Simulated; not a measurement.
# Charge state +1 of B_Al in Al2O3 (R-3c)

One charge state (+1) of a substitutional impurity in Al2O3 (R-3c), run in a cell of 80 host atoms with 1 Al taken out and 1 B put in.

Program: an electronic-structure code. Level of theory: plane-wave PAW DFT, PBEsol; relaxation and single points of a defect supercell at fixed charge in a uniform background. Results are calculated unless marked as measured.

## 1. The structure

The cell holds 80 atoms: 31 Al, 1 B and 48 O. Its edges and angles: a = 10.278 Å, b = 10.278 Å, c = 10.278 Å, α = 55.3°, β = 55.3°, γ = 55.3°. It derives from Al2O3 (space group R-3c). Nearest the centre at fractional (0.426, 0.426, 0.426): B2 at 0.00 Å, O49 at 1.86 Å, O20 at 1.86 Å, O26 at 1.86 Å, O47 at 1.97 Å, O25 at 1.97 Å, O18 at 1.97 Å, Al1 at 2.66 Å. The cell carries charge +1.

As a file:

```xyz
80
Lattice="4.7733 2.7559 8.6752 -4.7733 2.7559 8.6752 0.0000 -5.5117 8.6752" Properties=species:S:1:pos:R:3 pbc="T T T"
Al    0.0000    0.0000    8.4317
B     0.0000    0.0000   11.0876
Al    0.0000    0.0000    1.9253
Al    0.0000    0.0000    4.5811
O     0.9268   -1.3779    5.4220
O     1.6567    0.1137    7.5908
O    -1.6567   -0.1137    5.4220
O     0.7299    1.4916    5.4220
O    -0.7299   -1.4916    7.5908
O    -0.9268    1.3779    7.5908
Al    0.0000   -2.7559   12.7694
Al    0.0000   -2.7559   15.4252
Al    0.0000   -2.7559    6.2629
Al    0.0000   -2.7559    8.9188
O     0.9268   -4.1338    9.7597
O     1.6567   -2.6422   11.9285
O    -1.6567   -2.8696    9.7597
O     0.7299   -1.2642    9.7597
O    -0.7299   -4.2475   11.9285
O    -0.9268   -1.3779   11.9285
Al   -2.3867    1.3779   12.7694
Al   -2.3867    1.3779   15.4252
Al   -2.3867    1.3779    6.2629
Al   -2.3867    1.3779    8.9188
O    -1.4598    0.0000    9.7597
O    -0.7299    1.4916   11.9285
O    -4.0434    1.2642    9.7597
O    -1.6567    2.8696    9.7597
O    -3.1166   -0.1137   11.9285
O    -3.3135    2.7559   11.9285
Al   -2.3867   -1.3779   17.1070
Al   -2.3867   -1.3779   19.7628
Al   -2.3867   -1.3779   10.6005
Al   -2.3867   -1.3779   13.2564
O    -1.4598   -2.7559   14.0973
O    -0.7299   -1.2642   16.2661
O    -4.0434   -1.4916   14.0973
O    -1.6567    0.1137   14.0973
O    -3.1166   -2.8696   16.2661
O    -3.3135    0.0000   16.2661
Al    2.3867    1.3779   12.7694
Al    2.3867    1.3779   15.4252
Al    2.3867    1.3779    6.2629
Al    2.3867    1.3779    8.9188
O     3.3135    0.0000    9.7597
O     4.0434    1.4916   11.9285
O     0.7299    1.2642    9.7597
O     3.1166    2.8696    9.7597
O     1.6567   -0.1137   11.9285
O     1.4598    2.7559   11.9285
Al    2.3867   -1.3779   17.1070
Al    2.3867   -1.3779   19.7628
Al    2.3867   -1.3779   10.6005
Al    2.3867   -1.3779   13.2564
O     3.3135   -2.7559   14.0973
O     4.0434   -1.2642   16.2661
O     0.7299   -1.4916   14.0973
O     3.1166    0.1137   14.0973
O     1.6567   -2.8696   16.2661
O     1.4598    0.0000   16.2661
Al    0.0000    2.7559   17.1070
Al    0.0000    2.7559   19.7628
Al    0.0000    2.7559   10.6005
Al    0.0000    2.7559   13.2564
O     0.9268    1.3779   14.0973
O     1.6567    2.8696   16.2661
O    -1.6567    2.6422   14.0973
O     0.7299    4.2475   14.0973
O    -0.7299    1.2642   16.2661
O    -0.9268    4.1338   16.2661
Al    0.0000    0.0000   21.4446
Al    0.0000    0.0000   24.1004
Al    0.0000    0.0000   14.9382
Al    0.0000    0.0000   17.5940
O     0.9268   -1.3779   18.4349
O     1.6567    0.1137   20.6037
O    -1.6567   -0.1137   18.4349
O     0.7299    1.4916   18.4349
O    -0.7299   -1.4916   20.6037
O    -0.9268    1.3779   20.6037
```

Screening for the image-charge correction: ε∞ = (3.29, 3.29, 3.26), ε0 = (9.66, 9.66, 11.75), from a response run on this crystal (DFPT, PBEsol) at that run's own cell.

The cell's shortest repeat is 9.5 Å.

The total moment is held at 1 μB.

## 2. Geometry, PBEsol

Each atom starts 0.05 Å or so off its site in a random direction: a symmetric start keeps its symmetry, and would miss off-centre moves and Jahn–Teller distortions. Forces are taken at one point at (¼, ¼, ¼). The cell holds 1 electron fewer than the neutral one, with a uniform background that keeps it neutral on the whole. The electron count is odd, so at least one spin is unpaired; this run locks the moment at 1 μB.

qp1_M1.relax/input.yaml reads:

```yaml
crystal:
  lattice:
    - [2.38665266, 1.37793456, 4.33762254]
    - [-2.38665266, 1.37793456, 4.33762254]
    - [0.0, -2.75586912, 4.33762254]
  atoms:
    - { symbol: Al, position: [0.6479532, 0.6479532, 0.6479532] }
    - { symbol: Al, position: [0.8520468, 0.8520468, 0.8520468] }
    - { symbol: Al, position: [0.1479532, 0.1479532, 0.1479532] }
    - { symbol: Al, position: [0.3520468, 0.3520468, 0.3520468] }
    - { symbol: O, position: [0.44416831, 0.05583169, 0.75] }
    - { symbol: O, position: [0.94416831, 0.25, 0.55583169] }
    - { symbol: O, position: [0.05583169, 0.75, 0.44416831] }
    - { symbol: O, position: [0.75, 0.44416831, 0.05583169] }
    - { symbol: O, position: [0.25, 0.55583169, 0.94416831] }
    - { symbol: O, position: [0.55583169, 0.94416831, 0.25] }
  supercell: [2, 2, 2]
  defects: [{ substitution: { at: 1, symbol: B } }]
total_charge: 1
basis:
  ecutwfc: 420
  xc_grid: 2
hamiltonian:
  xc: pbesol
  pseudopotentials: { kind: paw, paw: { folder: soft_1 }, xc_functional: pbe }
kpoints:
  mp_grid: { grid: [1, 1, 1], shift: [0.25, 0.25, 0.25] }
magnetization:
  spin_polarized: true
  initial_magnetization: 1
  spin_locking: { lock_magnetization: hard }
scf:
  occupations: { method: fixed }
  max_iter: 60
output:
  forces: true
  charged_corrections: { epsilon: [3.29, 3.29, 3.26], static_epsilon: [9.66, 9.66, 11.75] }
relax:
  f_tol: 0.02
  max_steps: 80
  random_displacement: { amplitude: 0.05, seed: 3158 }
checkpoint:
  write: "../qp1_M1.relax.run"
  compress: false
  write_wavefunctions: true
  write_every: 100000
```

On the command line:

```console
dft run input.yaml --threads 4 --pin off --max-ram 7536MiB --backend cpu --events-out ev --progress --plain --runs-dir out
```

Numbers of over 12 decimals in the logs are rounded to 6 here.

What it wrote:

```text
[... repeated set-up lines and file paths are left out, and long positions are rounded to six places ...]
Engine: dft, aarch64-unknown-linux-gnu
Pseudopotentials: kind: paw
Pseudopotential: Al, paw, valence charge 3, recommended cutoff 420 eV (normal), soft_1/Al.paw
Pseudopotential: B, paw, valence charge 3, recommended cutoff 420 eV (normal), soft_1/B.paw
Pseudopotential: O, paw, valence charge 6, recommended cutoff 420 eV (normal), soft_1/O.paw
Functional definition: PBEsol
  exchange = pbesol_x
  correlation = pbesol_c
Crystal: 80 atoms, lattice volume = 684.717 Å³
Basis set: ecut = 420 eV, 13355 PW (Γ), exchange–correlation on 144×144×144 points (8 copies of the dense FFT grid, shifted against one another)
Bands: 272, of which v1, the nominal top of the filled ones, is band 192 counted from 1 (191 counted from 0)
Symmetry: 1 space group operations
k-points: 1
Non-local potential: Al, projectors of the file, l = 0: 2, l = 1: 2, l = 2: 1
Non-local potential: B, projectors of the file, l = 0: 2, l = 1: 2, l = 2: 1
Non-local potential: O, projectors of the file, l = 0: 2, l = 1: 2, l = 2: 1
PAW form: soft (Blöchl's): semilocal exchange-correlation on the pseudo side does not see the compensation charge
PAW frozen core: Al, regenerated for the run's functional, and the local potential with it (the file was generated under x = pbe(κ = 0.804, μ = 0.219515), c = pbe(β = 0.066725))
PAW frozen core: B, regenerated for the run's functional, and the local potential with it (the file was generated under x = pbe(κ = 0.804, μ = 0.219515), c = pbe(β = 0.066725))
PAW frozen core: O, regenerated for the run's functional, and the local potential with it (the file was generated under x = pbe(κ = 0.804, μ = 0.219515), c = pbe(β = 0.066725))
PAW one-centre angular grid: Al, 110 points (default); XC on 64 Gauss nodes
PAW one-centre angular grid: B, 110 points (default); XC on 64 Gauss nodes
PAW one-centre angular grid: O, 110 points (default); XC on 64 Gauss nodes
Initial density: superposition of atomic densities (chi_scale 0.1, normalization cell, long waves kept (reshape's long-wave potential 0.07 eV rms))
Starting moments: Σ|m| = 1 μB on 80 of 80 sites
Initial wavefunctions: pseudopotential atomic-orbital guess
Functional: x = pbesol(κ = 0.804, μ = 0.123457), c = pbesol(β = 0.046)
SCF iter   1: F=—  HF=-43487.045750 eV  |F-HF|=—  |Δ(HF+E_count)|=         —  Δρ=6.25e-2 (↑6.16e-2 ↓6.25e-2)  dr2=1.02e2  dr2_m=3.63e-1  M=1.000 μB ∫|m|=1.015 μB  β_m=0.30  ethr=3.10e-3  ⟨swp⟩=5.0  Hψ=1634  notcnv=0  defer=156
preconditioner: auto → Resta (q_TF=auto, 2.477 Å⁻¹)  ε∞=3.3  [insulator: Δε(μ)=0.136 eV  Ē_g=18.149 eV  n_scr=174 (ndim 8)  ℏωp=27.8 eV  f_vac=0.000  ε∞_Penn≈3.3]
spin=Collinear: Resta preconditioning applied to the charge; magnetization (m = ρ↑ − ρ↓) channel mixes plain (no charge-response kernel on spin).
SCF iter   2: F=—  HF=-43465.398874 eV  |F-HF|=—  |Δ(HF+E_count)|=    2.16e1  Δρ=3.07e-2 (↑2.97e-2 ↓3.07e-2)  dr2=2.49e1  dr2_m=1.41e-1  M=1.000 μB ∫|m|=1.034 μB  β_m=0.42  ethr=3.10e-3  ⟨swp⟩=2.0  Hψ=929  notcnv=0  defer=156
SCF iter   3: F=—  HF=-43459.658668 eV  |F-HF|=—  |Δ(HF+E_count)|=    5.74e0  Δρ=2.21e-2 (↑1.48e-2 ↓2.21e-2)  dr2=6.91e0  dr2_m=2.47e-1  M=1.000 μB ∫|m|=1.082 μB  β_m=0.41  ethr=3.10e-3  ⟨swp⟩=3.0  Hψ=784  notcnv=0  defer=157
SCF iter   4: F=—  HF=-43458.859399 eV  |F-HF|=—  |Δ(HF+E_count)|=   7.99e-1  Δρ=1.22e-2 (↑9.19e-3 ↓1.22e-2)  dr2=1.76e0  dr2_m=8.62e-2  M=1.000 μB ∫|m|=1.095 μB  β_m=0.57  ethr=1.80e-3  ⟨swp⟩=2.0  Hψ=569  notcnv=0  defer=156
SCF iter   5: F=—  HF=-43458.790807 eV  |F-HF|=—  |Δ(HF+E_count)|=   6.86e-2  Δρ=1.11e-2 (↑5.21e-3 ↓1.11e-2)  dr2=1.69e0  dr2_m=1.00e-1  M=1.000 μB ∫|m|=1.103 μB  β_m=0.49  ethr=4.58e-4  ⟨swp⟩=2.5  Hψ=691  notcnv=0  defer=157
SCF iter   6: F=—  HF=-43458.607047 eV  |F-HF|=—  |Δ(HF+E_count)|=   1.84e-1  Δρ=2.90e-3 (↑1.38e-3 ↓2.90e-3)  dr2=8.15e-2  dr2_m=1.07e-2  M=1.000 μB ∫|m|=1.092 μB  β_m=0.50  ethr=4.42e-4  ⟨swp⟩=2.0  Hψ=564  notcnv=0  defer=157
SCF iter   7: F=—  HF=-43458.602645 eV  |F-HF|=—  |Δ(HF+E_count)|=   4.40e-3  Δρ=1.84e-3 (↑8.15e-4 ↓1.84e-3)  dr2=2.46e-2  dr2_m=4.73e-3  M=1.000 μB ∫|m|=1.096 μB  β_m=0.52  ethr=2.13e-5  ⟨swp⟩=2.0  Hψ=698  notcnv=0  defer=157
SCF iter   8: F=—  HF=-43458.603764 eV  |F-HF|=—  |Δ(HF+E_count)|=   1.12e-3  Δρ=1.26e-3 (↑4.34e-4 ↓1.26e-3)  dr2=1.52e-2  dr2_m=2.36e-3  M=1.000 μB ∫|m|=1.097 μB  β_m=0.51  ethr=6.42e-6  ⟨swp⟩=2.0  Hψ=695  notcnv=0  defer=157
SCF iter   9: F=—  HF=-43458.603829 eV  |F-HF|=—  |Δ(HF+E_count)|=   6.59e-5  Δρ=6.68e-4 (↑2.19e-4 ↓6.68e-4)  dr2=4.11e-3  dr2_m=6.37e-4  M=1.000 μB ∫|m|=1.100 μB  β_m=0.47  ethr=3.96e-6  ⟨swp⟩=3.0  Hψ=721  notcnv=0  defer=157
SCF iter  10: F=—  HF=-43458.604207 eV  |F-HF|=—  |Δ(HF+E_count)|=   3.78e-4  Δρ=3.17e-4 (↑1.23e-4 ↓3.17e-4)  dr2=8.05e-4  dr2_m=1.54e-4  M=1.000 μB ∫|m|=1.100 μB  β_m=0.44  ethr=1.07e-6  ⟨swp⟩=2.5  Hψ=626  notcnv=0  defer=150
SCF iter  11: F=—  HF=-43458.604227 eV  |F-HF|=—  |Δ(HF+E_count)|=   1.97e-5  Δρ=1.16e-4 (↑6.31e-5 ↓1.16e-4)  dr2=1.41e-4  dr2_m=2.46e-5  M=1.000 μB ∫|m|=1.101 μB  β_m=0.45  ethr=2.10e-7  ⟨swp⟩=2.5  Hψ=699  notcnv=0  defer=155
SCF iter  12: F=—  HF=-43458.604242 eV  |F-HF|=—  |Δ(HF+E_count)|=   1.55e-5  Δρ=5.73e-5 (↑2.74e-5 ↓5.73e-5)  dr2=2.90e-5  dr2_m=5.80e-6  M=1.000 μB ∫|m|=1.101 μB  β_m=0.54  ethr=3.68e-8  ⟨swp⟩=2.0  Hψ=706  notcnv=0  defer=156
SCF iter  13: F=—  HF=-43458.604247 eV  |F-HF|=—  |Δ(HF+E_count)|=   4.49e-6  Δρ=2.24e-5 (↑1.14e-5 ↓2.24e-5)  dr2=4.69e-6  dr2_m=6.23e-7  M=1.000 μB ∫|m|=1.102 μB  β_m=0.56  ethr=2.61e-9  ⟨swp⟩=3.0  Hψ=1243  notcnv=0
SCF iter  14: F=—  HF=-43458.604247 eV  |F-HF|=—  |Δ(HF+E_count)|=   1.46e-7  Δρ=9.14e-6 (↑5.26e-6 ↓9.14e-6)  dr2=1.21e-6  dr2_m=6.66e-8  M=1.000 μB ∫|m|=1.102 μB  β_m=0.52  ethr=1.22e-9  ⟨swp⟩=3.0  Hψ=975  notcnv=0
SCF iter  15: F=—  HF=-43458.604247 eV  |F-HF|=—  |Δ(HF+E_count)|=   2.58e-8  Δρ=6.97e-6 (↑2.48e-6 ↓6.97e-6)  dr2=3.69e-7  dr2_m=7.01e-8  M=1.000 μB ∫|m|=1.102 μB  β_m=0.63  ethr=3.17e-10  ⟨swp⟩=2.0  Hψ=935  notcnv=0
SCF iter  16: F=-43458.604247 eV  HF=-43458.604247 eV  |F-HF|=1.76e-7  |Δ(HF+E_count)|=   3.95e-8  Δρ=3.82e-6 (↑1.67e-6 ↓3.82e-6)  dr2=2.17e-7  dr2_m=1.31e-8  M=1.000 μB ∫|m|=1.102 μB  ethr=9.64e-11  ⟨swp⟩=2.0  Hψ=874  notcnv=0
SCF 1 converged in 16 iterations: F = -43458.604247 eV  dr2 = 2.17e-7
  greatest PAW one-centre occupation: 0.858 electrons in one spin orbital (limit 2), on the O atom at site 45 (counted from 0), in its partial waves of l = 0
[...]
SCF iter   4: F=—  HF=-43463.458994 eV  |F-HF|=—  |Δ(HF+E_count)|=   9.49e-5  Δρ=4.02e-4 (↑6.04e-5 ↓4.02e-4)  dr2=1.47e-3  dr2_m=2.37e-4  M=1.000 μB ∫|m|=1.078 μB  β_m=0.15  ethr=2.31e-6  ⟨swp⟩=1.0  Hψ=393  notcnv=0  defer=151
SCF iter   5: F=—  HF=-43463.458972 eV  |F-HF|=—  |Δ(HF+E_count)|=   2.22e-5  Δρ=2.60e-4 (↑4.39e-5 ↓2.60e-4)  dr2=5.44e-4  dr2_m=1.13e-4  M=1.000 μB ∫|m|=1.078 μB  β_m=0.22  ethr=3.83e-7  ⟨swp⟩=1.0  Hψ=393  notcnv=0  defer=151
SCF iter   6: F=—  HF=-43463.458969 eV  |F-HF|=—  |Δ(HF+E_count)|=   2.51e-6  Δρ=4.37e-5 (↑1.45e-5 ↓4.37e-5)  dr2=1.63e-5  dr2_m=2.26e-6  M=1.000 μB ∫|m|=1.078 μB  β_m=0.32  ethr=1.42e-7  ⟨swp⟩=1.0  Hψ=393  notcnv=0  defer=151
SCF iter   7: F=—  HF=-43463.459416 eV  |F-HF|=—  |Δ(HF+E_count)|=   4.46e-4  Δρ=2.77e-5 (↑7.12e-6 ↓2.77e-5)  dr2=5.88e-6  dr2_m=1.04e-6  M=1.000 μB ∫|m|=1.078 μB  β_m=0.54  ethr=4.25e-9  ⟨swp⟩=1.0  Hψ=393  notcnv=0  defer=151
SCF iter   8: F=—  HF=-43463.459416 eV  |F-HF|=—  |Δ(HF+E_count)|=   2.94e-8  Δρ=4.57e-5 (↑2.51e-6 ↓4.57e-5)  dr2=1.65e-5  dr2_m=3.22e-6  M=1.000 μB ∫|m|=1.078 μB  β_m=0.70  ethr=1.54e-9  ⟨swp⟩=1.5  Hψ=395  notcnv=0  defer=151  recentre
SCF iter   9: F=—  HF=-43463.459416 eV  |F-HF|=—  |Δ(HF+E_count)|=   1.93e-7  Δρ=1.82e-5 (↑7.65e-7 ↓1.82e-5)  dr2=2.61e-6  dr2_m=5.18e-7  M=1.000 μB ∫|m|=1.078 μB  β_m=0.63  ethr=1.54e-9  ⟨swp⟩=1.0  Hψ=393  notcnv=0  defer=151
SCF iter  10: F=—  HF=-43463.459415 eV  |F-HF|=—  |Δ(HF+E_count)|=   2.64e-8  Δρ=1.08e-5 (↑3.56e-7 ↓1.08e-5)  dr2=9.22e-7  dr2_m=1.87e-7  M=1.000 μB ∫|m|=1.078 μB  β_m=0.64  ethr=6.82e-10  ⟨swp⟩=1.0  Hψ=393  notcnv=0  defer=151
iter 11 did not close the SCF: its close was put off for a magnetic moment that had not settled (scf_convergence_deferred on its scf_iter line)
SCF iter  11: F=-43463.459415 eV  HF=-43463.459415 eV  |F-HF|=4.63e-8  |Δ(HF+E_count)|=   1.17e-8  Δρ=2.57e-6 (↑2.48e-7 ↓2.57e-6)  dr2=5.72e-8  dr2_m=1.03e-8  M=1.000 μB ∫|m|=1.078 μB  β_m=0.67  ethr=2.61e-11  ⟨swp⟩=2.0  Hψ=1328  notcnv=0
iter 12 did not close the SCF: its close was put off for a magnetic moment that had not settled (scf_convergence_deferred on its scf_iter line)
SCF iter  12: F=-43463.459415 eV  HF=-43463.459415 eV  |F-HF|=1.85e-8  |Δ(HF+E_count)|=  6.26e-10  Δρ=1.62e-6 (↑1.37e-7 ↓1.62e-6)  dr2=2.27e-8  dr2_m=3.94e-9  M=1.000 μB ∫|m|=1.078 μB  β_m=0.53  ethr=1.49e-11  ⟨swp⟩=1.5  Hψ=948  notcnv=0
iter 13 did not close the SCF: its close was put off for a magnetic moment that had not settled (scf_convergence_deferred on its scf_iter line)
SCF iter  13: F=-43463.459415 eV  HF=-43463.459415 eV  |F-HF|=7.11e-9  |Δ(HF+E_count)|=  2.62e-10  Δρ=1.01e-6 (↑6.18e-8 ↓1.01e-6)  dr2=8.76e-9  dr2_m=1.62e-9  M=1.000 μB ∫|m|=1.078 μB  β_m=0.45  ethr=5.92e-12  ⟨swp⟩=1.0  Hψ=945  notcnv=0
SCF iter  14: F=-43463.459415 eV  HF=-43463.459415 eV  |F-HF|=1.18e-9  |Δ(HF+E_count)|=  1.02e-10  Δρ=3.97e-7 (↑3.64e-8 ↓3.97e-7)  dr2=1.44e-9  dr2_m=2.32e-10  M=1.000 μB ∫|m|=1.078 μB  ethr=2.29e-12  ⟨swp⟩=1.0  Hψ=945  notcnv=0
SCF 10 converged in 14 iterations: F = -43463.459415 eV  dr2 = 1.44e-9
relax step  10: F+E_penalty+E_count = -43463.45941547 eV  Δ(F+E_penalty+E_count) = -2.632e-4 eV  max|allowed force component| = 1.459e-2 eV/Å  Δτ_max = 0.0021 Å  (14 SCF iters, accepted)
NSCF: frozen V_eff on 1 k-points
the band table was solved once a step of the walk had ended and its energy, with any forces and stress, was formed, with the checks that follow a solve (2817 applications of the Hamiltonian). They found nothing against the state; [...]
SCF converged after 14 iterations
Stability checked in part: among states of this total moment the steps that led to this state did not find it unstable. No probe was made; neither looks for a lower state of another moment (fixed_total_moment; see scf.lower_state_search)
Magnetization: 1.0000 μB (192.0000 up, 191.0000 down)
Absolute magnetization: 1.0784 μB (∫|ρ↑−ρ↓|, with the PAW one-centre terms)
Spin contamination: 0.0013 ħ² per cell (⟨S²⟩ above its minimum at these occupations)
Per-site moments (μB) at R_I (Å): [(-0.00170274, 0.781178), (-0.000177375, 0.583641), (-8.337047332740017e-5, 0.765485), [... 77 left out ...]
Free energy (F): -43463.459415 eV
Harris-Foulkes:  -43463.459415 eV  (|F-HF|=1.18e-9)
Internal energy: -43463.459415 eV  (E = F + TS)
E sigma→0 (E₀):  -43463.459415 eV
Fermi energy:    7.734803 (↑ 7.445581, ↓ 7.734803) eV
--- Per-component energies (eV) ---
  E_band       = 392.213011
  E_kinetic    = 9085.077570
  E_local      = -15785.110038  (includes V_loc(G=0)·N_el)
  E_nonlocal   = 2823.526713
  E_hartree    = 5945.088343
  E_xc         = -4657.641792
  E_vxc        = -5400.616687  (∫ρ·V_xc dr)
  E_paw        = -21793.852904  (= ΣΔE_a)
  E_vpaw       = -2220.879194  (= ΣTr[D̂ρ^β])
  E_aug_tail   = 0.037965  (compensation charges beyond the density's cutoff)
  E_ewald      = -19082.887113
  E_core_change = 2.301842  (= ΣΔE_core)
  E_smearing   = -0.000000  (= −TS)
  E_closure    = 0.000000  (closes the sum)
  E_deformation_potential = 18.393149  (in the stress; not in F)
  Σ components = -43463.459415   (vs F -43463.459415, Δ=0.00e0)
--- Forces (eV/Å), atoms counted from 1 ---
  atom   1  Al    -0.00922337    -0.00317268    -0.00102143
  atom   2  B      0.00637348     0.00138917    -0.00690059
  [... 15 atoms left out ...]
  atom  18  O      0.00369919     0.00062099    -0.00342018
  [... 1 atom left out ...]
  atom  20  O     -0.00237866     0.00077767     0.00137550
  [... 4 atoms left out ...]
  atom  25  O      0.00060371     0.00217978     0.00146425
  atom  26  O     -0.00178143     0.00162755     0.00066223
  [... 20 atoms left out ...]
  atom  47  O      0.00402611    -0.00028723    -0.00526918
  [... 1 atom left out ...]
  atom  49  O      0.00291117    -0.00075549     0.00063078
  [... 3 atoms left out ...]
  atom  53  Al    -0.00327398     0.00450556     0.00447304
  [... 9 atoms left out ...]
  atom  63  Al    -0.00113922    -0.00344090     0.00433185
  [... 17 atoms left out ...]
  max |Σ_I F_I| component: 4.62e-6 eV/Å
--- Charged-cell corrections in eV (Makov–Payne, q = +1.000 e, ε = [9.660, 9.660, 11.750]) ---
  F (periodic)     = -43463.459415  (uncorrected; the corrections below are reported, never added to it)
  E_corr1          = +0.228800  (monopole, q²α_M/2ε̄L, of the cell on which ε is isotropic)
  F Makov-Payne    = -43463.230616  (F + E_corr1; no measured alignment; for a localised charge, not one spread in a band: unchecked)
  no potential alignment in this run, which stands beside a crystal: run the host's input off dft write-host-input, and read the two finished runs by dft place-levels (neither reads a slab, a wire or a sheet, whose cell leaves a vacuum)
--- Band table (eV) ---
  k-point 0 ↑: bands = ["-12.0439", "-11.4065", "-10.9808", "-10.9100", [... 264 left out ...] "20.3619", "20.4164", "20.4824", "20.5462"]
  k-point 0 ↓: bands = ["-12.0316", "-11.3891", "-10.9690", "-10.8991", [... 264 left out ...] "20.3685", "20.4197", "20.4936", "20.5531"]
--- Relaxed structure (10 steps of the walk, 10 accepted, 0 SCFs on fresh bases) ---
  F+E_penalty+E_count = -43463.45941547 eV   max|allowed force component| = 1.459e-2 eV/Å
  atoms:
    - { symbol: Al, position: [0.326796, 0.326296, 0.326237] }
    - { symbol: B, position: [0.457223, 0.456889, 0.456802] }
    [... 15 atoms left out ...]
    - { symbol: O, position: [0.372037, 0.206342, 0.528423] }
    [... 1 atom left out ...]
    - { symbol: O, position: [0.307456, 0.465619, 0.603074] }
    [... 4 atoms left out ...]
    - { symbol: O, position: [0.206397, 0.528543, 0.371649] }
    - { symbol: O, position: [0.465956, 0.603159, 0.307049] }
    [... 20 atoms left out ...]
    - { symbol: O, position: [0.528796, 0.371812, 0.206145] }
    [... 1 atom left out ...]
    - { symbol: O, position: [0.603506, 0.307157, 0.465530] }
    [... 3 atoms left out ...]
    - { symbol: Al, position: [0.564662, 0.078761, 0.573423] }
    [... 9 atoms left out ...]
    - { symbol: Al, position: [0.573927, 0.564274, 0.078623] }
    [... 17 atoms left out ...]
```

It took 4.3 min on 4 threads of Arm Neoverse V1, shared host; peak memory 2.3 GiB; 17 min of CPU time.

Relaxation path:

| step | energy less that of the first step (eV) | largest force component (eV/Å) |
| --- | --- | --- |
| 1 | 0.0000 | 2.3650 |
| 2 | -1.5836 | 1.3256 |
| 3 | -2.9641 | 2.3882 |
| 4 | -3.6349 | 1.6621 |
| 5 | -4.2719 | 1.4338 |
| 6 | -4.6984 | 0.8170 |
| 7 | -4.8396 | 0.2451 |
| 8 | -4.8517 | 0.0943 |
| 9 | -4.8549 | 0.0261 |
| 10 | -4.8552 | 0.0146 |

The atoms that moved most (Å, from the sites as typed, ahead of the random displacement, the mean shift of all atoms taken out):

| atom | dx | dy | dz | length |
| --- | --- | --- | --- | --- |
| B2 | 0.000 | 0.000 | 0.810 | 0.810 |
| O49 | -0.244 | 0.056 | 0.015 | 0.251 |
| O26 | 0.073 | -0.239 | 0.015 | 0.251 |
| O20 | 0.170 | 0.183 | 0.015 | 0.250 |
| O25 | -0.080 | -0.025 | -0.155 | 0.176 |
| O47 | 0.017 | 0.080 | -0.154 | 0.174 |
| O18 | 0.059 | -0.056 | -0.153 | 0.173 |
| Al53 | -0.069 | -0.011 | -0.039 | 0.080 |

The largest force component ends at 0.0146 eV/Å, within the tolerance of 0.02 eV/Å. The energy fell by 4.86 eV, counted from the randomly displaced start.

Neighbours of B2 at the end:

| atom | distance (Å) |
| --- | --- |
| O49 | 1.415 |
| O26 | 1.415 |
| O20 | 1.415 |
| O18 | 2.760 |
| O47 | 2.760 |
| O25 | 2.762 |
| O38 | 2.767 |
| O57 | 2.768 |
| O65 | 2.768 |

Among the atoms that came to bonding distance: O20–B2 1.41 Å (from 1.86); O26–B2 1.41 Å (from 1.86); O49–B2 1.41 Å (from 1.86).

[end of part 1 of 2]

[Logs are printed without paths, hosts, clocks, repeated set-up lines and the standing remarks that a program may print on its own settings, such as how far it seeks lower states.]

[Hosts, paths, dates, database ids (printed as entryN), source tags and the programs' standing remarks are cut or masked in the printed files.]

[A defect's name tells the site on which it was built; relaxed atoms can leave that site.]

[For some hosts the program warned that the k-mesh of the response run may be too coarse for force constants and the static dielectric constant; such warnings are not shown here.]
